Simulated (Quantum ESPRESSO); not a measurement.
# Strain and the band edges of BaO2

Wanted: volume and shear deformation potentials of BaO2, with elastic constants from the same runs. The cell was relaxed beforehand at this level; its volume lies 18.0 % under that of the starting entry.

Program: Quantum ESPRESSO 7.5. Level of theory: DFT LDA, scalar-relativistic, plane waves, GBRV ultrasoft pseudopotentials. Results are calculated unless marked as measured.

## 1. The structure

It takes space group Cmmm (No. 65, orthorhombic). The conventional cell has a = 3.909 Å, b = 6.816 Å, c = 3.460 Å, α = 90.00°, β = 90.00°, γ = 90.00°. Nearest to Ba lie 12 O at 2.71 to 3.18 Å. Nearest to O lie 1 O at 1.48 Å and 6 Ba at 2.71 to 3.18 Å. Farther neighbours and most contacts between anions are not listed.

## 2. Ground state

The self-consistent density of the unstrained cell, on which its band runs build.

Contents of scf.in:

```
 &control
    calculation='scf',
    prefix='x',
    outdir='./tmp',
    pseudo_dir='./pseudo',
    tprnfor=.true.,
    tstress=.true.,
 /
 &system
    ibrav=0,
    nat=3,
    ntyp=2,
    ecutwfc=45.0,
    ecutrho=270.0,
    occupations='fixed',
    nbnd=13,
 /
 &electrons
    conv_thr=1.0d-12,
    mixing_beta=0.7,
    electron_maxstep=100,
 /
ATOMIC_SPECIES
 Ba    137.3270  Ba.upf
 O      15.9990  O.upf
CELL_PARAMETERS angstrom
     1.954274262   -3.408227219    0.000000000
     1.954274262    3.408227219    0.000000000
     0.000000000    0.000000000    3.460118279
ATOMIC_POSITIONS crystal
 Ba     0.000000000   0.000000000   0.000000000
 O      0.391342786   0.608657214   0.500000000
 O      0.608657214   0.391342786   0.500000000
K_POINTS automatic
 8 8 6 0 0 0
```

Command:

```bash
$ OMP_NUM_THREADS=1 mpirun -n 4 pw.x -nk 4 -in scf.in > scf.out
```

Output:

```text
Program PWSCF v.7.5

     This program is part of the open-source Quantum ESPRESSO suite
     for quantum simulation of materials; please cite
         "P. Giannozzi et al., J. Phys.:Condens. Matter 21 395502 (2009);
         "P. Giannozzi et al., J. Phys.:Condens. Matter 29 465901 (2017);
         "P. Giannozzi et al., J. Chem. Phys. 152 154105 (2020);
     in publications or presentations arising from this work. More details at

     Message from routine setup:
[...]
Computing stress (Cartesian axis) and pressure

     negative rho (up, down):  8.786E-02 0.000E+00
          total   stress  (Ry/bohr**3)                   (kbar)     P=        0.58
   0.00000429   0.00000000   0.00000000            0.63        0.00        0.00
   0.00000000   0.00000248   0.00000000            0.00        0.37        0.00
   0.00000000   0.00000000   0.00000513            0.00        0.00        0.75

     Writing all to output data dir ./tmp/x.save/ :
     XML data file, charge density, pseudopotentials, collected wavefunctions

   JOB DONE.
[key lines of the parts left out:]
!    total energy              =    -135.03137125 Ry
convergence has been achieved in  14 iterations
```

The job ended after 11 s (4 MPI ranks of Arm Neoverse V1, shared host; peak memory 0.09 GiB).

A gap read on the k-mesh alone can miss the band edges.

Numbers from this step:

| Quantity | Value |
| --- | --- |
| free energy | -1837.1954 eV |
| energy per atom | -612.3985 eV |
| volume per atom | 15.36 Å³ |
| pressure | 0.05833 GPa |
| gap on the ground-state mesh | 1.655 eV |

At this level the gap is 1.66 eV on the k-mesh of the self-consistent run, which can miss the band edges.

## 3. Curvature at the band edges

Central differences along 13 directions give the curvature at each extremum. Two step lengths are used, which the caption names.

Contents of bands.in:

```
 &control
  verbosity = 'high'
    calculation='bands',
    prefix='x',
    outdir='./tmp',
    pseudo_dir='./pseudo',
 /
 &system
  nbnd = 20
    ibrav=0,
    nat=3,
    ntyp=2,
    ecutwfc=45.0,
    ecutrho=270.0,
    occupations='fixed',
 /
 &electrons
  diago_full_acc = .true.
  diago_thr_init = 1.0d-9
    conv_thr=1.0d-12,
    mixing_beta=0.7,
    electron_maxstep=100,
 /
ATOMIC_SPECIES
 Ba    137.3270  Ba.upf
 O      15.9990  O.upf
CELL_PARAMETERS angstrom
     1.954274262   -3.408227219    0.000000000
     1.954274262    3.408227219    0.000000000
     0.000000000    0.000000000    3.460118279
ATOMIC_POSITIONS crystal
 Ba     0.000000000   0.000000000   0.000000000
 O      0.391342786   0.608657214   0.500000000
 O      0.608657214   0.391342786   0.500000000
K_POINTS crystal
 265
   0.000000000  0.000000000  0.000000000 1
   0.002488259  0.002488259  0.000000000 1
  -0.004339490  0.004339490  0.000000000 1
   0.000000000  0.000000000  0.004405559 1
  -0.001309018  0.004827948  0.000000000 1
   0.004827948 -0.001309018  0.000000000 1
   0.001759465  0.001759465  0.003115201 1
   0.001759465  0.001759465 -0.003115201 1
      [... 257 more points cut here ...]
```

Command:

```bash
$ OMP_NUM_THREADS=1 mpirun -n 4 pw.x -nk 4 -in bands.in > bands.out
```

Output:

```text
[banner, memory and clock lines left out]
Program PWSCF v.7.5

     Atomic positions and unit cell read from directory:
     ./tmp/x.save/

     Message from routine setup:
     using ibrav=0 with symmetry is DISCOURAGED, use correct ibrav instead

     G-vector sticks info

     bravais-lattice index     =            0
     lattice parameter (alat)  =       7.4243  a.u.
     unit-cell volume          =     311.0510 (a.u.)^3
     number of atoms/cell      =            3
     number of atomic types    =            2
     number of electrons       =        22.00
[...]
17.9178  18.0058  18.7081  18.7328

          k = 0.0000 0.0050 0.0000 (  1579 PWs)   bands (ev):

[...]
17.9172  18.0055  18.7077  18.7319

          k = 0.0000 0.0000 0.0050 (  1583 PWs)   bands (ev):

[...]
17.9177  18.0052  18.6885  18.7529

     [... levels at further points cut ...]
          k = 0.0108-0.0108-0.0108 (  1582 PWs)   bands (ev):

   -16.9607 -11.0989  -4.2654  -1.7704  -1.3415  -1.2840   3.0457   5.9998
     6.5024   7.7439   9.5150  11.3529  14.3371  14.5821  15.7565  16.2242
    17.9198  18.0110  18.6510  18.7773

     XML data file, pseudopotentials, collected wavefunctions
```

It took 21 s on 4 MPI ranks; peak memory 0.08 GiB.

Numbers from this step:

```yaml
gap: 1.656 eV
least_direct_gap_at_the_extrema: 1.83 eV
```

Principal masses from central differences at 0.008 and 0.03 1/Å; none where several bands meet, where no mass tensor could be fitted or where the gap at the point is too small for a parabola; 0.04 and 0.08 1/Å away from Γ, extrapolated to zero step, since the plane-wave count jumps with k. Band extrema:

```csv
band,point,k1,k2,k3,valleys in the zone,degeneracy,E - E_VBM (eV),direct gap there (eV),m1 (m_e),m2 (m_e),m3 (m_e),DOS mass of one valley (m_e),conductivity mass (m_e),non-parabolicity (1/eV)
conduction,Γ,0,0,0,1,1,1.656,1.83,0.357,0.583,1.02,0.596,0.545,-
conduction,T,-0.5,0.5,-0.5,1,1,2.468,2.468,0.325,0.46,0.828,0.498,0.464,-
conduction,S,0,-0.5,0,2,1,2.632,3.026,0.32,0.542,0.829,0.524,0.486,-
valence,T,-0.5,0.5,-0.5,1,1,0,2.468,0.462,1,6.39,1.44,0.904,-
valence,Γ,0,0,0,1,1,-0.1745,1.83,1.6,1.65,7.39,2.69,2.2,-
```

The refined gap is 1.656 eV, within a few meV of the value on the ground-state mesh. Spin–orbit coupling is left out, and with these heavy atoms it can move the edges and change the masses.

## 4. Ground state of the strained cell: uniform, +1 %

Uniform scaling of the cell gives the volume potentials and the stiffness against it.

The cell differs from the one that the last finished run ended in (a 3.929 → 3.968 Å, b 3.929 → 3.968 Å, c 3.460 → 3.495 Å).

Contents of relax.in:

```
 &control
    calculation='relax',
    prefix='x',
    outdir='./tmp',
    pseudo_dir='./pseudo',
    tprnfor=.true.,
    tstress=.true.,
    forc_conv_thr=1.5d-04,
    etot_conv_thr=1.0d-06,
    nstep=40,
 /
 &system
    ibrav=0,
    nat=3,
    ntyp=2,
    ecutwfc=45.0,
    ecutrho=270.0,
    occupations='fixed',
    nbnd=13,
 /
 &electrons
    conv_thr=1.0d-10,
    mixing_beta=0.7,
    electron_maxstep=100,
 /
 &ions
 /
ATOMIC_SPECIES
 Ba    137.3270  Ba.upf
 O      15.9990  O.upf
CELL_PARAMETERS angstrom
     1.973817005   -3.442309491    0.000000000
     1.973817005    3.442309491    0.000000000
     0.000000000    0.000000000    3.494719462
ATOMIC_POSITIONS crystal
 Ba     0.000000000   0.000000000   0.000000000
 O      0.391342786   0.608657214   0.500000000
 O      0.608657214   0.391342786   0.500000000
K_POINTS automatic
 6 6 6 0 0 0
```

Command:

```bash
$ OMP_NUM_THREADS=1 mpirun -n 4 pw.x -nk 4 -in relax.in > relax.out
```

Output:

```text
[banner, memory and clock lines left out]
Program PWSCF v.7.5

     Message from routine setup:
     using ibrav=0 with symmetry is DISCOURAGED, use correct ibrav instead

     G-vector sticks info

     bravais-lattice index     =            0
     lattice parameter (alat)  =       7.4985  a.u.
     unit-cell volume          =     320.4762 (a.u.)^3
     number of atoms/cell      =            3
     number of atomic types    =            2
     number of electrons       =        22.00
[...]
bfgs converged in   4 scf cycles and   3 bfgs steps
     (criteria: energy <  1.0E-06 Ry, force <  1.5E-04 Ry/Bohr)

     End of BFGS Geometry Optimization

     Final energy             =    -135.0306985645 Ry

     File ./tmp/x.bfgs deleted, as requested
Begin final coordinates

ATOMIC_POSITIONS (crystal)
[...]
O                0.3923009145        0.6076990855        0.5000000000
O                0.6076990855        0.3923009145        0.5000000000
End final coordinates

     XML data file, charge density, pseudopotentials, collected wavefunctions
[key lines of the parts left out:]
!    total energy              =    -135.03069856 Ry
convergence has been achieved in   5 iterations
```

Elapsed: 23 s, on 4 MPI ranks; peak memory 0.14 GiB.

Relaxation path:

```csv
step,energy less that of the first step (eV),largest force (eV/Å)
1,0.0000,0.2847
2,-0.0019,0.0327
3,-0.0019,0.0012
4,-0.0019,0.0001
```

The relaxed structure:

```xyz
3
Lattice="1.9738 -3.4423 0.0000 1.9738 3.4423 0.0000 0.0000 0.0000 3.4947" Properties=species:S:1:pos:R:3 pbc="T T T"
Ba    0.0000    0.0000    0.0000
O     1.9738    0.7415    1.7474
O     1.9738   -0.7415    1.7474
```

The relaxation ends 0.6 meV an atom lower, with a largest force of 8.8e-5 eV/Å.

## 5. Strained cell: uniform, +1 %

The levels at the band extrema in this cell.

Contents of bands.in:

```
 &control
  verbosity = 'high'
    calculation='bands',
    prefix='x',
    outdir='./tmp',
    pseudo_dir='./pseudo',
 /
 &system
  nbnd = 17
    ibrav=0,
    nat=3,
    ntyp=2,
    ecutwfc=45.0,
    ecutrho=270.0,
    occupations='fixed',
 /
 &electrons
  diago_full_acc = .true.
  diago_thr_init = 1.0d-9
    conv_thr=1.0d-10,
    mixing_beta=0.7,
    electron_maxstep=100,
 /
 ATOMIC_SPECIES
 Ba    137.3270  Ba.upf
 O      15.9990  O.upf
CELL_PARAMETERS angstrom
     1.973817005   -3.442309491    0.000000000
     1.973817005    3.442309491    0.000000000
     0.000000000    0.000000000    3.494719462
ATOMIC_POSITIONS crystal
 Ba     0.000000000   0.000000000   0.000000000
 O      0.392300914   0.607699086   0.500000000
 O      0.607699086   0.392300914   0.500000000
K_POINTS crystal
 2
   0.000000000  0.000000000  0.000000000 1
   0.500000000  0.500000000  0.500000000 1
```

Command:

```bash
$ OMP_NUM_THREADS=1 mpirun -n 4 pw.x -nk 4 -in bands.in > bands.out
```

Output:

```text
[banner, memory and clock lines left out]
Program PWSCF v.7.5

     Atomic positions and unit cell read from directory:
     ./tmp/x.save/

     Message from routine setup:
     using ibrav=0 with symmetry is DISCOURAGED, use correct ibrav instead

     Message from routine divide_et_impera:
     suboptimal parallelization: some nodes have no k-points

     G-vector sticks info

     bravais-lattice index     =            0
     lattice parameter (alat)  =       7.4985  a.u.
     unit-cell volume          =     320.4762 (a.u.)^3
     number of atoms/cell      =            3
[...]
Davidson diagonalization with overlap

     Computing kpt #:     1  of     1 on this pool

     ethr =  1.00E-09,  avg # of iterations = 61.0

     End of band structure calculation

          k = 0.0000 0.0000 0.0000 (  1637 PWs)   bands (ev):

   -17.3783 -11.4296  -4.6143  -2.2087  -1.8112  -1.7793   2.7755   5.6120
     6.0797   7.4726   9.1652  10.9893  13.9262  14.0152  15.1703  15.6930
    17.3501

          k = 1.0052 0.0000 0.5677 (  1632 PWs)   bands (ev):

   -16.8797 -11.6374  -5.3619  -2.7460  -2.7040  -1.8728   3.7730   4.0910
     4.5286   8.5082   9.3283  11.7467  15.6312  15.6764  17.8721  17.9825
    18.0060

     XML data file, pseudopotentials, collected wavefunctions
```

Wall time 1.7 s (4 MPI ranks); peak memory 0.14 GiB.

From the highest filled level of the list; bands 1 to 11 are filled. Levels at the listed points:

```csv
k1,k2,k3,band 9 (eV),band 10 (eV),band 11 (eV),band 12 (eV),band 13 (eV),band 14 (eV)
0,0,0,-3.249,-1.856,-0.1631,1.661,4.598,4.687
0.5,0.5,0.5,-4.8,-0.82,0,2.418,6.303,6.348
```

## 6. Ground state of the strained cell: uniform, -1 %

The opposite sign, so that central differences cancel the even orders.

The cell differs from the one that the last finished run ended in (a 3.968 → 3.889 Å, b 3.968 → 3.889 Å, c 3.495 → 3.426 Å).

relax.in: that of step 4 with these lines changed.

```diff
@@ -31,5 +31,5 @@
 CELL_PARAMETERS angstrom
-     1.973817005   -3.442309491    0.000000000
-     1.973817005    3.442309491    0.000000000
-     0.000000000    0.000000000    3.494719462
+     1.934731519   -3.374144947    0.000000000
+     1.934731519    3.374144947    0.000000000
+     0.000000000    0.000000000    3.425517096
 ATOMIC_POSITIONS crystal
```

Command:

```bash
$ OMP_NUM_THREADS=1 mpirun -n 4 pw.x -nk 4 -in relax.in > relax.out
```

Output:

```text
[banner, memory and clock lines left out]
Program PWSCF v.7.5

     Message from routine setup:
     using ibrav=0 with symmetry is DISCOURAGED, use correct ibrav instead

     G-vector sticks info

     bravais-lattice index     =            0
     lattice parameter (alat)  =       7.3500  a.u.
     unit-cell volume          =     301.8125 (a.u.)^3
     number of atoms/cell      =            3
     number of atomic types    =            2
     number of electrons       =        22.00
[...]
bfgs converged in   3 scf cycles and   2 bfgs steps
     (criteria: energy <  1.0E-06 Ry, force <  1.5E-04 Ry/Bohr)

     End of BFGS Geometry Optimization

     Final energy             =    -135.0303905037 Ry

     File ./tmp/x.bfgs deleted, as requested
Begin final coordinates

ATOMIC_POSITIONS (crystal)
[...]
O                0.3903327924        0.6096672076        0.5000000000
O                0.6096672076        0.3903327924        0.5000000000
End final coordinates

     XML data file, charge density, pseudopotentials, collected wavefunctions
[key lines of the parts left out:]
!    total energy              =    -135.03039050 Ry
convergence has been achieved in   6 iterations
```

Elapsed: 14 s, on 4 MPI ranks; peak memory 0.14 GiB; 54 s of CPU time.

The steps of the relaxation:

```csv
step,energy less that of the first step (eV),largest force (eV/Å)
1,0.0000,0.3223
2,-0.0022,0.0086
3,-0.0022,0.0004
```

The relaxed structure:

```
Ba O
1.0
     1.93473   -3.37414    0.00000
     1.93473    3.37414    0.00000
     0.00000    0.00000    3.42552
Ba O
1 2
Direct
  0.00000 0.00000 0.00000
  0.39033 0.60967 0.50000
  0.60967 0.39033 0.50000
```

The relaxation ends 0.7 meV an atom lower, with a largest force of 3.6e-4 eV/Å.

## 7. Strained cell: uniform, -1 %

bands.in: that of step 5 with these lines changed.

```diff
@@ -27,9 +27,9 @@
 CELL_PARAMETERS angstrom
-     1.973817005   -3.442309491    0.000000000
-     1.973817005    3.442309491    0.000000000
-     0.000000000    0.000000000    3.494719462
+     1.934731519   -3.374144947    0.000000000
+     1.934731519    3.374144947    0.000000000
+     0.000000000    0.000000000    3.425517096
 ATOMIC_POSITIONS crystal
  Ba     0.000000000   0.000000000   0.000000000
- O      0.392300914   0.607699086   0.500000000
- O      0.607699086   0.392300914   0.500000000
+ O      0.390332792   0.609667208   0.500000000
+ O      0.609667208   0.390332792   0.500000000
 K_POINTS crystal
```

Command:

```bash
$ OMP_NUM_THREADS=1 mpirun -n 4 pw.x -nk 4 -in bands.in > bands.out
```

Output:

```text
[banner, memory and clock lines left out]
Program PWSCF v.7.5

     Atomic positions and unit cell read from directory:
     ./tmp/x.save/

     Message from routine setup:
     using ibrav=0 with symmetry is DISCOURAGED, use correct ibrav instead

     Message from routine divide_et_impera:
     suboptimal parallelization: some nodes have no k-points

     G-vector sticks info

     bravais-lattice index     =            0
     lattice parameter (alat)  =       7.3500  a.u.
     unit-cell volume          =     301.8125 (a.u.)^3
     number of atoms/cell      =            3
[...]
Davidson diagonalization with overlap

     Computing kpt #:     1  of     1 on this pool

     ethr =  1.00E-09,  avg # of iterations = 57.0

     End of band structure calculation

          k = 0.0000 0.0000 0.0000 (  1531 PWs)   bands (ev):

   -16.5387 -10.7406  -3.9004  -1.3214  -0.8586  -0.7696   3.3220   6.4189
     6.9603   8.0165   9.8819  11.7166  14.7770  15.1430  16.3722  16.7855
    18.5062

          k = 1.0052 0.0000 0.5677 (  1560 PWs)   bands (ev):

   -15.8882 -11.0506  -4.7984  -1.9209  -1.8233  -0.8979   4.3085   4.6950
     5.2842   9.2707  10.0690  12.5834  16.6161  16.7774  18.8914  18.9873
    19.1792

     XML data file, pseudopotentials, collected wavefunctions
```

Elapsed: 1.4 s, on 4 MPI ranks; peak memory 0.14 GiB.

From the highest filled level of the list; bands 1 to 11 are filled. Levels at the listed points:

```csv
k1,k2,k3,band 9 (eV),band 10 (eV),band 11 (eV),band 12 (eV),band 13 (eV),band 14 (eV)
0,0,0,-3.109,-2.053,-0.1871,1.648,4.708,5.074
0.5,0.5,0.5,-4.785,-0.7983,0,2.514,6.547,6.708
```

## 8. Ground state of the strained cell: along x, +1 %

A stretch along x gives the potentials and stresses for that axis.

The cell differs from the one that the last finished run ended in (a 3.889 → 3.939 Å, b 3.889 → 3.939 Å, c 3.426 → 3.460 Å, γ 120.3 → 119.8°).

relax.in: that of step 6 with these lines changed.

```diff
@@ -31,5 +31,5 @@
 CELL_PARAMETERS angstrom
-     1.934731519   -3.374144947    0.000000000
-     1.934731519    3.374144947    0.000000000
-     0.000000000    0.000000000    3.425517096
+     1.973817005   -3.408227219    0.000000000
+     1.973817005    3.408227219    0.000000000
+     0.000000000    0.000000000    3.460118279
 ATOMIC_POSITIONS crystal
```

Command:

```bash
$ OMP_NUM_THREADS=1 mpirun -n 4 pw.x -nk 4 -in relax.in > relax.out
```

Output:

```text
[banner, memory and clock lines left out]
Program PWSCF v.7.5

     Message from routine setup:
     using ibrav=0 with symmetry is DISCOURAGED, use correct ibrav instead

     G-vector sticks info

     bravais-lattice index     =            0
     lattice parameter (alat)  =       7.4427  a.u.
     unit-cell volume          =     314.1615 (a.u.)^3
     number of atoms/cell      =            3
     number of atomic types    =            2
     number of electrons       =        22.00
[...]
(criteria: energy <  1.0E-06 Ry, force <  1.5E-04 Ry/Bohr)

     End of BFGS Geometry Optimization

     Final energy             =    -135.0311956496 Ry

     File ./tmp/x.bfgs deleted, as requested
Begin final coordinates

ATOMIC_POSITIONS (crystal)
Ba               0.0000000000        0.0000000000        0.0000000000
O                0.3913157058        0.6086842942        0.5000000000
O                0.6086842942        0.3913157058        0.5000000000
End final coordinates

     XML data file, charge density, pseudopotentials, collected wavefunctions
[key lines of the parts left out:]
!    total energy              =    -135.03119565 Ry
convergence has been achieved in   5 iterations
```

Elapsed: 9.8 s, on 4 MPI ranks; peak memory 0.14 GiB.

No atom moved by 0.005 Å in the relaxation.

(Continued in part 2 of 3.)

[Launcher and loader lines and one remark on files are left out of these logs.]

[Logs are printed without paths, hosts, clocks, repeated set-up lines and the standing remarks that a program may print on its own settings, such as how far it seeks lower states.]

[Hosts, paths, dates, database ids (printed as entryN), source tags and the programs' standing remarks are cut or masked in the printed files.]
